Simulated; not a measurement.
# The gap of FeAs2 (Lollingite): a ladder of methods and an error budget

Wanted: the gap of FeAs2 (Lollingite) by functionals, hybrids and G0W0, carried to the basis limit, with what remains uncertain.

Calculated with an electronic-structure code; density functionals, hybrids, G0W0, plane waves, PAW.

**Experimental background.**

- Gap 0.2 eV: transport gap from activated resistivity above 200 K, current along a; electrical resistivity, Arrhenius fit; bulk crystal (single crystal grown by chemical vapor transport) (“Huge Thermoelectric Power Factor: FeSb2 versus FeAs2 and RuSb2”, 2009, arxiv:0910.0784).

Report form: the programs' logs are mostly left out.

In doubt: one-shot GW on d or f shells is unsure (steps 7, 8, 9), so the values of those runs are not to be relied on.

## Step 1: Set-up

Symmetry: Pnnm, No. 58, orthorhombic system. Conventional cell: a = 5.301 Å, b = 5.986 Å, c = 2.882 Å, α = 90.00°, β = 90.00°, γ = 90.00°. Nearest to Fe lie 6 As at 2.36 to 2.39 Å. As has 3 Fe at 2.36 to 2.39 Å and 1 As at 2.49 Å nearest. Farther neighbours are not listed.

The cell and positions come from the Crystallography Open Database and are kept as given unless a step says otherwise. The default PAW set here is soft_2. Its files were made with PBE.

## Step 2: LDA bands

Levels along a band path, at the cheap level, show where the edges lie and whether the meshes to come will hold them.

This step: DFT, LDA, plane waves, PAW.

input.yaml reads:

```yaml
crystal:
  lattice:
    - [5.3012, 0.0, 0.0]
    - [0.0, 5.9858, 0.0]
    - [0.0, 0.0, 2.8822]
  atoms:
    - { symbol: Fe, position: [0.0, 0.0, 0.0] }
    - { symbol: Fe, position: [0.5, 0.5, 0.5] }
    - { symbol: As, position: [0.1763, 0.3624, 0.0] }
    - { symbol: As, position: [0.8237, 0.6376, 0.0] }
    - { symbol: As, position: [0.6763, 0.1376, 0.5] }
    - { symbol: As, position: [0.3237, 0.8624, 0.5] }
kpoints:
  mp_grid: { grid: [4, 4, 8] }
  band_path:
    path:
      - [[0.0, 0.0, 0.0], [0.5, 0.0, 0.0], [0.5, 0.5, 0.0], [0.0, 0.5, 0.0], [0.0, 0.0, 0.0], [0.0, 0.0, 0.5], [0.5, 0.0, 0.5], [0.5, 0.5, 0.5], [0.0, 0.5, 0.5], [0.0, 0.0, 0.5]]
      - [[0.5, 0.0, 0.0], [0.5, 0.0, 0.5]]
      - [[0.0, 0.5, 0.0], [0.0, 0.5, 0.5]]
      - [[0.5, 0.5, 0.0], [0.5, 0.5, 0.5]]
    npoints: 10
hamiltonian:
  xc: lda
scf:
  occupations: { method: fermi_dirac, width: 0.02 }
  n_extra_bands: 6
output:
  eigenvalues: true
  write_density: true
  write_potential: true
  elf: true
  volumetric_format: npy
```

Command:

```
> dft run input.yaml --threads 3 --pin off --max-ram 92160MiB --backend cuda --events-out ev --progress --plain --runs-dir out --devices 1 --max-vram 13GiB  # rebuilt from the run's record
```

Wall time 11 s (1 × NVIDIA H100 80GB HBM3 (shared by 6 runs) with 3 threads of AMD EPYC 7R13 (Zen 3), shared host); peak memory 0.97 GiB.

This step gave:

```yaml
filled_bands: 46
gap: 0.2385 eV
valence_top_at: k = (0.000, 0.500, 0.200)
conduction_bottom_at: k = (0.000, 0.000, 0.300)
least_direct_gap: 0.4331 eV
```

The gap is indirect, with the least direct gap 0.19 eV higher.

The electronic bands at the labelled points (eV, zero at the top of the highest nominally filled band):

```csv
point,band 43,band 44,band 45,band 46,band 47,band 48,band 49,band 50
Γ,-0.56,-0.21,-0.15,-0.07,1.60,2.46,4.19,4.70
halfway,-0.59,-0.32,-0.18,-0.10,1.89,2.96,3.43,4.09
X,-0.59,-0.59,-0.16,-0.16,3.16,3.16,3.59,3.59
halfway,-0.93,-0.93,-0.14,-0.14,2.05,2.05,4.34,4.34
S,-1.03,-1.03,-0.11,-0.11,1.32,1.32,4.33,4.33
halfway,-0.62,-0.62,-0.15,-0.15,1.76,1.76,3.92,3.92
Y,-0.24,-0.24,-0.20,-0.20,2.39,2.39,2.91,2.91
halfway,-0.53,-0.23,-0.18,-0.14,1.72,2.65,2.79,3.85
Γ,-0.56,-0.21,-0.15,-0.07,1.60,2.46,4.19,4.70
halfway,-0.70,-0.63,-0.60,-0.41,0.25,1.00,1.63,2.39
Z,-0.92,-0.92,-0.32,-0.32,0.53,0.53,1.85,1.85
halfway,-1.07,-1.07,-0.37,-0.37,0.65,0.65,1.76,1.76
U,-0.91,-0.91,-0.45,-0.45,0.80,0.80,1.76,1.76
halfway,-0.77,-0.77,-0.25,-0.25,0.73,0.73,1.94,1.94
R,-0.80,-0.80,-0.03,-0.03,0.56,0.56,2.43,2.43
halfway,-0.82,-0.82,-0.48,-0.48,0.54,0.54,1.71,1.71
T,-0.94,-0.94,-0.39,-0.39,0.50,0.50,0.85,0.85
halfway,-1.07,-1.07,-0.50,-0.50,0.54,0.54,1.40,1.40
Z,-0.92,-0.92,-0.32,-0.32,0.53,0.53,1.85,1.85
jump to X,-0.59,-0.59,-0.16,-0.16,3.16,3.16,3.59,3.59
halfway,-0.76,-0.76,-0.45,-0.45,1.46,1.46,1.93,1.93
U,-0.91,-0.91,-0.45,-0.45,0.80,0.80,1.76,1.76
jump to Y,-0.24,-0.24,-0.20,-0.20,2.39,2.39,2.91,2.91
halfway,-1.02,-1.02,-0.03,-0.03,0.76,0.76,2.31,2.31
T,-0.94,-0.94,-0.39,-0.39,0.50,0.50,0.85,0.85
jump to S,-1.03,-1.03,-0.11,-0.11,1.32,1.32,4.33,4.33
```

Electrostatic potential energy in the ab plane at fractional z = 0.000, with atoms of Fe and As within 0.2 Å of it. With pseudopotentials it is smooth inside the atoms' cores, unlike the true potential.

Values in eV, 16 rows by 15 columns, each cell a mean:
```
-29 -26  -4  13  15  16  16  17  17  18  17  16   9 -15 -29
-17  -7   8  14  15  15  15  16  17  18  17  16  13   2 -14
  9  12  15  16  15  15  15  17  17  17  15  12  10   9   8
 13  16  17  17  16  16  16  17  17  15   8   0  -1   0   5
  9  16  17  18  17  17  18  18  17  12  -1   6  17  11  -2
  6  15  17  17  18  18  18  17  16  10  -3  16  22  20   0
  8  13  14  14  16  17  17  16  16  12  -2   8  18  12  -2
 10   6   1   2   8  14  16  16  16  14   7  -2  -3  -3   3
  4  -2   6   5  -3   8  14  16  16  16  15  12  10  11  12
 -1   9  22  21   5   2  14  16  17  18  17  17  16  16  13
  0   7  21  20   3   2  14  17  18  18  18  18  18  17  14
  7  -1   4   3  -2   9  15  17  17  17  17  17  17  17  15
 11   7   4   4   9  15  17  17  16  15  15  16  16  16  14
 -4   3  11  14  16  17  17  17  16  15  14  15  14  10   0
-27 -20   2  15  17  18  18  17  16  15  15  15  10  -8 -25
-29 -27  -8  13  17  17  17  17  17  17  16  15   6 -20 -29
```
Columns run along a (5.3 Å; values clipped at the 3rd and 97th percentile), rows up along b (6.0 Å). Atoms in or near the plane, at fractional coordinates: Fe at (0.00, 0.00), As at (0.18, 0.36), As at (0.82, 0.64).

ELF in the ab plane at fractional z = 0.000, with atoms of Fe and As within 0.2 Å of it. It is the smooth field of the valence electrons, not physical close to the nuclei.

Ten even steps from '0' (0.06) to '9' (0.84), each cell a mean:
```
851243100012137
321454200013312
212343100036763
521111100257788
630000012565357
630001113663226
753332224674237
876665434576668
864577533345557
742257532111125
752256421000014
786665210011014
478763000123222
224531001244312
631220001244225
962132000133138
```
Columns run along a (5.3 Å), rows up along b (6.0 Å). Atoms in or near the plane, at fractional coordinates: Fe at (0.00, 0.00), As at (0.18, 0.36), As at (0.82, 0.64).

## Step 3: LDA+SOC

The many-body steps leave out spin-orbit coupling, so its effect is taken from a two-component run, with twice the bands.

This step: DFT, LDA with spin-orbit coupling, plane waves, PAW.

input.yaml, the sections that differ from step 2:

```yaml
kpoints:
  mp_grid: { grid: [4, 4, 8] }
  band_path:
    path:
      - [0.0, 0.0, 0.0]
      - [0.5, 0.0, 0.0]
      - [0.5, 0.5, 0.0]
      - [0.0, 0.5, 0.0]
      - [0.0, 0.0, 0.5]
      - [0.5, 0.0, 0.5]
      - [0.5, 0.5, 0.5]
      - [0.0, 0.5, 0.5]
      - [0.0, 0.5, 0.2]
      - [0.0, 0.0, 0.3]
      - [0.0, 0.25, 0.25]
    npoints: 1
scf:
  occupations: { method: fermi_dirac, width: 0.02 }
  n_extra_bands: 12
magnetization:
  noncollinear: true
  spin_orbit: true
# crystal, hamiltonian, output: as in step 2
```

Run time: 14 s. Hardware: 1 × NVIDIA H100 80GB HBM3 (shared by 6 runs) with 3 threads; peak memory 1.3 GiB.

Numbers from this step:

- gap: 0.2263 eV
- valence top at: k = (0.000, 0.500, 0.200)
- conduction bottom at: k = (0.000, 0.000, 0.300)
- least direct gap: 0.4334 eV

The gap stands −0.01 eV against LDA.

## Step 4: r2SCAN

r2SCAN sits between gradient functionals and hybrids in what it does to gaps, at little more than semilocal cost.

This step: DFT, r2SCAN, plane waves, PAW.

input.yaml, as its differences from that of step 3:

```diff
@@ -29,14 +29,7 @@
 hamiltonian:
-  xc: lda
+  xc: r2scan
 scf:
-  occupations: { method: fermi_dirac, width: 0.02 }
-  n_extra_bands: 12
-magnetization:
-  noncollinear: true
-  spin_orbit: true
+  occupations: { method: fixed }
+  n_extra_bands: 6
 output:
   eigenvalues: true
-  write_density: true
-  write_potential: true
-  elf: true
-  volumetric_format: npy
```

Wall time 7.7 s (1 × NVIDIA H100 80GB HBM3 (shared by 6 runs) with 3 threads); peak memory 1.1 GiB.

Numbers from this step:

- gap: 0.5328 eV
- valence top at: k = (0.000, 0.500, 0.200)
- conduction bottom at: k = (0.000, 0.000, 0.250)
- least direct gap: 0.6936 eV

The gap stands +0.29 eV against LDA.

## Step 5: HSE06

HSE06 mixes in a quarter of exact exchange at short range. Exchange couples all pairs of k points, which makes a full band path dear, so levels are read on the mesh and at chosen points.

This step: DFT, HSE06, plane waves, PAW.

input.yaml, as its differences from that of step 4:

```diff
@@ -13,3 +13,3 @@
 kpoints:
-  mp_grid: { grid: [4, 4, 8] }
+  mp_grid: { grid: [4, 4, 6] }
   band_path:
@@ -29,3 +29,3 @@
 hamiltonian:
-  xc: r2scan
+  xc: hse06
 scf:
@@ -35 +35,5 @@
   eigenvalues: true
+  write_density: true
+  write_potential: true
+  elf: true
+  volumetric_format: npy
```

Elapsed: 43 s, on 1 × NVIDIA H100 80GB HBM3 (shared by 6 runs) with 3 threads; peak memory 1.8 GiB.

Numbers from this step:

```
gap                  : 1.420 eV
valence top at       : R
conduction bottom at : k = (0.000, 0.250, 0.250)
least direct gap     : 1.707 eV
```

The gap stands +1.18 eV against LDA, and the valence top moves to (0.500, 0.500, 0.500), and the conduction bottom moves to (0.000, 0.250, 0.250).

## Step 6: Dielectric tensor

The response to a uniform field gives ε∞, a yardstick for the screening that GW builds on its mesh.

This step: dielectric response by perturbation theory, LDA, plane waves, PAW.

input.yaml reads:

```yaml
crystal:
  lattice:
    - [5.3012, 0.0, 0.0]
    - [0.0, 5.9858, 0.0]
    - [0.0, 0.0, 2.8822]
  atoms:
    - { symbol: Fe, position: [0.0, 0.0, 0.0] }
    - { symbol: Fe, position: [0.5, 0.5, 0.5] }
    - { symbol: As, position: [0.1763, 0.3624, 0.0] }
    - { symbol: As, position: [0.8237, 0.6376, 0.0] }
    - { symbol: As, position: [0.6763, 0.1376, 0.5] }
    - { symbol: As, position: [0.3237, 0.8624, 0.5] }
kpoints:
  mp_grid: { grid: [4, 4, 8] }
hamiltonian:
  xc: lda
scf:
  occupations: { method: fixed }
dielectric: {}
```

Run time: 85 s. Hardware: 1 × NVIDIA H100 80GB HBM3 (shared by 6 runs) with 3 threads; peak memory 3.9 GiB; 3.3 min of CPU time.

This step gave:

* stated error of ε∞: 0.21

One over ε∞ averages 0.03, well under the quarter of exact exchange in PBE0, which by this rule of thumb may open the gap too far, though a start with so narrow a gap overstates ε∞.

High-frequency dielectric tensor:

```
28.23  0.00  0.00
 0.00 40.77  0.00
 0.00  0.00 25.54
```

## Step 7: G0W0, 4×4×6 mesh, 119 empty bands, screening to 69 eV

Now the one-shot GW correction: screening in the RPA, then the self-energy of the levels asked for.

This step: G0W0 on LDA, plane waves, PAW.

input.yaml, as its differences from that of step 6:

```diff
@@ -13,3 +13,3 @@
 kpoints:
-  mp_grid: { grid: [4, 4, 8] }
+  mp_grid: { grid: [4, 4, 6] }
 hamiltonian:
@@ -18,2 +18,7 @@
   occupations: { method: fixed }
-dielectric: {}
+gw:
+  n_empty_bands: 119
+  ecut_chi: 69
+  qp_bands: [v2, c2]
+  qp_kpoints: band_edges
+  screening: { model: contour_deformation }
```

Run time: 47 s. Hardware: 1 × NVIDIA H100 80GB HBM3 (shared by 6 runs) with 3 threads; peak memory 1.4 GiB.

This step gave:

* bands summed: 165
* RPA ε∞ on this mesh (eigenvalues): 26.35, 28.74, 41.69
* plane waves in the screening matrix: 113
* G0W0 gap on the mesh: 0.5066 eV
* k of the valence top: 0, 0.25, 0.1667
* k of the conduction bottom: 0, 0, 0.1667
* starting gap on the mesh: 0.2540 eV
* least direct G0W0 gap on the computed points: 0.6840 eV

The gap on the mesh goes from 0.25 eV to 0.51 eV, a correction of +0.25 eV, though a band edge has moved to another state.

## Step 8: G0W0, 4×4×6 mesh, 336 empty bands, screening to 138 eV

Bands and screening cutoff are moved together, since each hides the error of the other.

input.yaml, as its differences from that of step 7:

```diff
@@ -19,4 +19,4 @@
 gw:
-  n_empty_bands: 119
-  ecut_chi: 69
+  n_empty_bands: 336
+  ecut_chi: 138
   qp_bands: [v2, c2]
```

Run time: 2.6 min. Hardware: 1 × NVIDIA H100 80GB HBM3 (shared by 6 runs) with 3 threads; peak memory 2.3 GiB.

This step gave:

- bands summed: 382
- RPA ε∞ on this mesh (eigenvalues): 26.01, 28.52, 41.40
- plane waves in the screening matrix: 337
- G0W0 gap on the mesh: 0.3606 eV
- k of the valence top: 0, 0, 0
- k of the conduction bottom: 0, 0, 0.1667
- starting gap on the mesh: 0.2540 eV
- least direct G0W0 gap on the computed points: 0.6146 eV

Against the run with 4×4×6 mesh, 119 empty bands, screening to 69 eV, the gap moves by −0.15 eV.

## Step 9: G0W0, 4×4×6 mesh, 724 empty bands, screening to 230 eV

input.yaml, as its differences from that of step 8:

```diff
@@ -19,4 +19,4 @@
 gw:
-  n_empty_bands: 336
-  ecut_chi: 138
+  n_empty_bands: 724
+  ecut_chi: 230.0
   qp_bands: [v2, c2]
```

Elapsed: 4.8 min, on 1 × NVIDIA H100 80GB HBM3 (shared by 6 runs) with 3 threads; peak memory 5.4 GiB; 8.7 min of CPU time.

Numbers from this step:

* bands summed: 770
* RPA ε∞ on this mesh (eigenvalues): 25.89, 28.44, 41.29
* plane waves in the screening matrix: 757
* q-points in the mesh: 96
* G0W0 gap on the mesh: 0.3436 eV
* k of the valence top: 0, 0, 0
* k of the conduction bottom: 0, 0, 0.1667
* starting gap on the mesh: 0.2540 eV
* Z at the valence top: 0.6078
* Z at the conduction bottom: 0.6760
* least direct G0W0 gap on the computed points: 0.5977 eV

Against the run with 4×4×6 mesh, 336 empty bands, screening to 138 eV, the gap moves by −0.017 eV.

Limits: finite bands, cutoff and mesh; mesh may overstate the screening; no spin polarisation; d states lean on the start; no spin-orbit coupling; coarse k mesh. v1 is the top filled band, c1 the lowest empty one. The levels before and after the correction (eV, zero at the valence-band top of each column):

```csv
,conduction bottom,valence top
Kohn-Sham,0.25,0.00
G0W0,0.34,0.00
```

```csv
,level,occupation,energy (eV)
Kohn-Sham,Γ v2,2,-0.158
Kohn-Sham,Γ v1,2,-0.077
Kohn-Sham,Γ c1,0,1.595
Kohn-Sham,Γ c2,0,2.463
Kohn-Sham,(0 0 0.167) v2,2,-0.351
Kohn-Sham,(0 0 0.167) v1,2,-0.307
Kohn-Sham,(0 0 0.167) c1,0,0.536
Kohn-Sham,(0 0 0.167) c2,0,1.664
G0W0,Γ v2,2,-0.090
G0W0,Γ v1,2,0.000
G0W0,Γ c1,0,1.733
G0W0,Γ c2,0,1.835
G0W0,(0 0 0.167) v2,2,-0.321
G0W0,(0 0 0.167) v1,2,-0.280
G0W0,(0 0 0.167) c1,0,0.344
G0W0,(0 0 0.167) c2,0,1.735
```

The parts of the quasiparticle energy at the two band edges (eV; QP = start + Σx + Σc − Vxc):

```csv
run,edge,start,Σx,Σc,Vxc,Z,QP
165 bands,valence top,14.18,-32.43,4.50,-28.97,0.65,15.22
165 bands,conduction bottom,14.78,-20.23,-2.46,-23.63,0.69,15.73
382 bands,valence top,14.16,-35.29,5.65,-30.54,0.62,15.06
382 bands,conduction bottom,14.78,-20.23,-2.76,-23.63,0.68,15.42
770 bands,valence top,14.16,-35.29,5.55,-30.54,0.61,14.95
770 bands,conduction bottom,14.78,-20.23,-2.89,-23.63,0.68,15.30
```

 Where G0W0 reorders the edges (165 bands, 382 bands and 770 bands), the two states listed lie further apart at the start than the starting gap.

[end of part 1 of 2]

[Paths, hosts, dates, memory and timing lines, banners, echoed tables and standing remarks are left out of the program output.]

[Logs are printed without paths, hosts, clocks, repeated set-up lines and the standing remarks that a program may print on its own settings, such as how far it seeks lower states.]

[Runs of the session that timed out or met a known fault of the program may be left out.]

[Cells called generated may have been cut or substituted from an entry of the Crystallography Open Database or the Materials Project.]

[Hosts, paths, dates, database ids (printed as entryN), source tags and the programs' standing remarks are cut or masked in the printed files.]
